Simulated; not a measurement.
# MgI2: convergence and level of theory in optics, part 2 of 2

Settings are changed, step by step, from a base run on MgI2.

DFT, PBE, plane-wave PAW, default files, scalar-relativistic, independent-particle optical response without local fields.

So far. Step 5 (Hybrid HSE06): Against “PBE on a coarse mesh, 6×6×1”: The static polarisability goes from 2.04 to 1.62 Å and the least direct gap goes from 3.99 to 5.01 eV, at 137 times that run's time. Step 6 (Spin-orbit coupling): The static polarisability goes from 2.12 to 2.14 Å, the least direct gap goes from 4.00 to 3.65 eV, the onset goes from 4.00 to 3.65 eV and the strongest peak goes from 7.31 to 7.00 eV, at 11 times the base run's time.

In doubt: masses and optical values from hybrid runs of this build are listed as unsure, which bears on optical spectra.

## (7) One more variant

In this try the input is made faulty on purpose, to show what that does.

This step: DFT, PBE, plane-wave PAW, default files, scalar-relativistic, independent-particle optical response without local fields.

input.yaml

```yaml
crystal:
  lattice:
    - [4.2000923368, 0.0, 0.0]
    - [-2.1000461684, 3.6373866619, 0.0]
    - [0.0, 0.0, 18.35]
  atoms:
    - { symbol: I, position: [0.0, 0.0, 0.5913148473] }
    - { symbol: I, position: [0.6666666667, 0.3333333333, 0.4086851527] }
    - { symbol: Mg, position: [0.3333333333, 0.6666666667, 0.5] }
kpoints:
  mp_grid: { grid: [7, 7, 1] }
scf:
  occupations: { method: fixed }
  max_iter: 60
hamiltonian:
  xc: pbe
  pseudopotentials: { kind: paw }
output:
  optics:
    e_range: [0, 12]
    de: 0.05
    sigma: 0.05
    nscf_kmesh: { grid: [1, 1, 1] }
    bands: { spectra_wanted_up_to: 12 }
    kdotp_interpolation: "off"
```

Run with:

```
> dft run input.yaml --threads 4 --pin off --max-ram 8192MiB --backend cpu --events-out ev --progress --plain --runs-dir out
```

Numbers of over 12 decimals in the logs are rounded to 6 here.

What it wrote:

```text
[...]
Crystal: 3 atoms, lattice volume = 280.340 Å³
Basis set: ecut = 420 eV, 5407 PW (Γ)
Bands: 27, of which v1, the nominal top of the filled ones, is band 22 counted from 1 (21 counted from 0)
Symmetry: 12 space group operations
[...]
k-points: 8 of 49
[...]
SCF iter   1: F=—  HF=-16952.814925 eV  |F-HF|=—  |Δ(HF+E_count)|=         —  Δρ=5.76e-4  dr2=1.76e-3  ethr=1.77e-3  ⟨swp⟩=6.4  Hψ=907  notcnv=0  defer=22
[...]
SCF iter   9: F=-16952.815384 eV  HF=-16952.815384 eV  |F-HF|=3.64e-12  |Δ(HF+E_count)|=  1.09e-11  Δρ=3.60e-8  dr2=3.62e-12  ethr=1.00e-12  ⟨swp⟩=15.0  Hψ=1396  notcnv=0
SCF 1 converged in 9 iterations: F = -16952.815384 eV  dr2 = 3.62e-12
[...]
NSCF: frozen V_eff on 1 k-points
WARN: output.optics: on 2 of the rows wanted, those up to 12.000 eV, the energy-loss function is not bounded in the bands left out, and is left empty along some axis. In full: what the bands over the 58 summed would add to eps1, eps2 and the energy-loss function is held between a lower and an upper bound (17 Lanczos steps). eps1, eps2 and their loss function (loss_summed_bands) are given on every row as the summed ba [...]
SCF converged after 9 iterations
Free energy (F): -16952.815384 eV
[...]
Internal energy: -16952.815384 eV  (E = F + TS)
E sigma→0 (E₀):  -16952.815384 eV
Fermi energy:    -2.351766 eV
[...]
--- Band table (eV; the first three rows and the last of 8) ---
  k-point 0: bands = [... 18 lower, -2.6197, -2.6197, -2.3518, -2.3518, 1.6439, 2.5588, 3.7098, 3.7878, ... 1 higher]
  k-point 1: bands = [... 18 lower, -2.9399, -2.8380, -2.7982, -2.4025, 2.1957, 3.1251, 3.6636, 3.8493, ... 1 higher]
  k-point 2: bands = [... 18 lower, -3.6703, -3.2017, -2.8292, -2.5859, 1.9584, 3.1949, 3.8078, 4.4798, ... 1 higher]
  k-point 7: bands = [... 18 lower, -4.4992, -3.9551, -3.1863, -2.9075, 2.1029, 3.9289, 4.3760, 5.2471, ... 1 higher]
```

Elapsed: 2.7 s, on 4 threads of Arm Neoverse V2, shared host; peak memory 0.53 GiB.

The run finished. A setting was moved off its sound value on purpose, so it serves as a test and not as the result.

The fault put into the input: one k-point with the interpolation off (output.optics.kdotp_interpolation = "off" and output.optics.nscf_kmesh.grid = [1, 1, 1]).

The cure is to go back to the base run's input.

The static polarisability goes from 2.12 to 6.38 Å and the least direct gap stays at 4.00 eV, in 9.5 % of the base run's time.

The runs together. The absorbance of the free sheet by photon energy; read off at these points:

| photon energy (eV) | sound run (%) | this run (%) |
| --- | --- | --- |
| 3.750 | 0 | 0 |
| 4.000 | 1.58 | 40.6 |
| 4.250 | 2.57 | 0 |
| 4.500 | 3.06 | 0 |
| 4.750 | 5.62 | 0 |
| 5.000 | 12.3 | 0.00123 |
| 5.250 | 17.8 | 19.3 |
| 5.300 | 17.9 | 0.967 |
| 5.500 | 8.77 | 0 |
| 5.750 | 12.0 | 0 |
| 5.900 | 21.2 | 0.00123 |
| 6.000 | 17.8 | 8.50 |
| 6.250 | 13.0 | 2.3e-4 |
| 6.450 | 17.7 | 2.05 |
| 6.500 | 16.0 | 0.141 |
| 6.750 | 14.7 | 0 |
| 7.000 | 17.8 | 42.4 |
| 7.250 | 21.5 | 0.0273 |
| 7.300 | 22.8 | 6.2e-5 |
| 7.500 | 15.2 | 0 |
| 7.750 | 13.7 | 0 |
| 8.000 | 18.2 | 0.0266 |
| 8.150 | 13.7 | 43.3 |
| 8.250 | 14.2 | 6.25 |
| 8.500 | 11.4 | - |
| 8.750 | 9.38 | - |
| 9.000 | 7.18 | - |
| 9.250 | 5.70 | - |
| 9.500 | 5.92 | - |
| 9.750 | 6.83 | - |
| 10.000 | 6.93 | - |
| 10.250 | 6.77 | - |
| 10.500 | 6.06 | - |
| 10.750 | 6.67 | - |
| 11.000 | 4.77 | - |
| 11.250 | 4.89 | - |
| 11.500 | 4.09 | - |
| 11.750 | 3.77 | - |
| 12.000 | 3.52 | - |

## (8) Settings drawn wide

A setting or two is moved away from the usual value to see whether the spectrum cares.

This step: DFT, RPBE, plane-wave PAW, default files, scalar-relativistic, independent-particle optical response without local fields.

input.yaml, as its differences from that of step 7:

```diff
@@ -9,2 +9,3 @@
     - { symbol: Mg, position: [0.3333333333, 0.6666666667, 0.5] }
+  symmetry: { detect: false }
 kpoints:
@@ -13,5 +14,4 @@
   occupations: { method: fixed }
-  max_iter: 60
 hamiltonian:
-  xc: pbe
+  xc: rpbe
   pseudopotentials: { kind: paw }
@@ -22,4 +22,3 @@
     sigma: 0.05
-    nscf_kmesh: { grid: [1, 1, 1] }
+    nscf_kmesh: { grid: [15, 15, 1] }
     bands: { spectra_wanted_up_to: 12 }
-    kdotp_interpolation: "off"
```

What it wrote:

```text
[...]
Crystal: 3 atoms, lattice volume = 280.340 Å³
Basis set: ecut = 420 eV, 5407 PW (Γ)
Bands: 27, of which v1, the nominal top of the filled ones, is band 22 counted from 1 (21 counted from 0)
[...]
k-points: 25 of 49 (time reversal used)
[...]
SCF 1 converged in 10 iterations: F = -16973.929642 eV  dr2 = 3.20e-12
[...]
SCF converged after 10 iterations
Free energy (F): -16973.929642 eV
[...]
Fermi energy:    -2.281456 eV
[...]
(head of the table of spectra)
# eps_inf(xx yy zz) = 2.400734 2.400738 2.250000
# eps_inf_bands = all
# eps_inf_summed_bands(xx yy zz) = 2.365955 2.365958 2.215470
# eps_inf_completed(xx yy zz) = 2.400734 2.400738 2.250000
# k_sum = mesh_cells
# eps2_relative_error = 0.0017
# eps_inf_relative_error = 0.0039
# f_sum_n_eff(xx yy zz) = 17.545744 17.545748 17.557105 of n_electrons = 44.000000
# f_sum_n_eff_momentum_only(xx yy zz) = 13.768918 13.768933 13.744538
# n_bands = 58
# n_bands_set_by = photon_energy
# valid_up_to_ev = 16.491132
# evaluated_top_ev = 93.700000
# all_electron_strengths = true
# band_completion = completed
# lanczos_steps = 9
# wanted_up_to_ev = 12.000000
# change_inside_cells = 0.0007 (estimated)
```

Elapsed: 2.3 min, on 4 threads; peak memory 2.8 GiB; 9.1 min of CPU time.

Numbers from this step:

```
static polarisability along x                         : 2.045 Å
onset (0.5 % absorbance, or the direct gap if higher) : 4.125 eV
strongest absorbance peak                             : 7.365 eV
peak absorbance                                       : 23.02 %
least direct gap on the mesh                          : 4.125 eV
bands summed                                          : 58
spectra valid up to                                   : 16.49 eV
program's estimate of the k-sum error in Im epsilon   : 0.17 %
electrons in the f-sum                                : 17.55
```

The absorbance of the free sheet has structure finer than the step of the table below, so its rows give means over 0.25 eV, whole bins alone (the curve runs from 0 to 12 eV). Peaks (eV: height): base run 5.300: 17.9, 5.900: 21.2, 6.450: 17.7, 7.300: 22.8, 8.000: 18.2; settings drawn wide 5.400: 18.1, 6.000: 20.2, 6.550: 18.0, 7.350: 22.9, 8.050: 19.1, 10.150: 8.42.

The runs together. Table of absorbance of the free sheet by photon energy; means over each step:

| photon energy (eV) | base run (%) | settings drawn wide (%) |
| --- | --- | --- |
| 3.75 | 5.0e-4 | 0 |
| 4.00 | 1.44 | 0.217 |
| 4.25 | 2.68 | 2.43 |
| 4.50 | 3.05 | 2.81 |
| 4.75 | 6.45 | 3.53 |
| 5.00 | 12.1 | 10.3 |
| 5.25 | 15.5 | 13.9 |
| 5.50 | 9.83 | 12.7 |
| 5.75 | 13.4 | 10.7 |
| 6.00 | 18.0 | 17.8 |
| 6.25 | 13.9 | 14.2 |
| 6.50 | 16.4 | 16.8 |
| 6.75 | 15.6 | 15.7 |
| 7.00 | 17.2 | 16.8 |
| 7.25 | 21.3 | 20.4 |
| 7.50 | 15.9 | 17.1 |
| 7.75 | 14.6 | 14.8 |
| 8.00 | 17.0 | 17.8 |
| 8.25 | 13.9 | 14.9 |
| 8.50 | 11.3 | 12.5 |
| 8.75 | 9.24 | 9.67 |
| 9.00 | 7.30 | 7.72 |
| 9.25 | 5.85 | 5.98 |
| 9.50 | 6.19 | 5.93 |
| 9.75 | 6.74 | 7.01 |
| 10.00 | 6.87 | 6.95 |
| 10.25 | 7.01 | 7.32 |
| 10.50 | 6.45 | 6.70 |
| 10.75 | 6.89 | 7.20 |
| 11.00 | 5.19 | 5.27 |
| 11.25 | 4.69 | 5.00 |
| 11.50 | 4.10 | 4.20 |
| 11.75 | 3.63 | 3.76 |

The static polarisability goes from 2.12 to 2.05 Å, the least direct gap goes from 4.00 to 4.13 eV, the onset goes from 4.00 to 4.13 eV and the strongest peak goes from 7.31 to 7.37 eV, at 4.9 times the base run's time.

## (9) Cost and result

Missteps, static runs and runs along another axis are left out of this table.

Times are for 4 threads of Arm Neoverse V2, shared host. The series side by side:

| no. | run | static polarisability along x (Å) | least direct gap on the mesh (eV) | time | memory (GiB) |
| --- | --- | --- | --- | --- | --- |
| 1 | spectrum | 2.118 | 3.996 | 28 s | 1.1 |
| 2 | PBE on a coarse mesh, 6×6×1 (k not converged) | 2.035 | 3.992 | 2.6 s | 0.48 |
| 3 | hybrid HSE06 (k not converged) | 1.621 | 5.014 | 5.9 min | 2.0 |
| 4 | spin-orbit coupling | 2.139 | 3.649 | 5.2 min | 2.5 |
| 5 | settings drawn wide | 2.045 | 4.125 | 2.3 min | 2.8 |

## (10) Summary of results

```
static polarisability along x                         : 2.12 Å
onset (0.5 % absorbance, or the direct gap if higher) : 4.00 eV
strongest absorbance peak                             : 7.31 eV
peak absorbance                                       : 22.8 %
```

In words: The static polarisability, missteps apart, moves most in “hybrid HSE06, against PBE on a coarse mesh, 6×6×1” (-20 %), “PBE on a coarse mesh, 6×6×1” (-4 %) and “settings drawn wide” (-3 %). It changes by under 1 % in “spin-orbit coupling”. In the base run the highest peak of the absorbance is 22.8 % of normally incident light, at 7.31 eV (E ∥ x, up to 12 eV). Across the runs of step 9 the static polarisability along x runs from 1.62 Å (hybrid HSE06 (k not converged)) to 2.14 Å (spin-orbit coupling), while the wall time spans a factor of 137. Excitons and phonon-assisted transitions are missing, and so are local fields; PBE gaps are as a rule too small, which pulls the onset down and the polarisability up. In the base run ε includes the program's bounded estimate of what the bands above those summed add. Spin-orbit coupling is left out of the base run although heavy atoms are present. In the base run the cell is 18.4 Å high, and the in-plane polarisability is (ε − 1) times that height over 4π; a run in another cell uses its own height.

[Logs are printed without paths, hosts, clocks, repeated set-up lines and the standing remarks that a program may print on its own settings, such as how far it seeks lower states.]

[Hosts, paths, dates, database ids (printed as entryN), source tags and the programs' standing remarks are cut or masked in the printed files.]
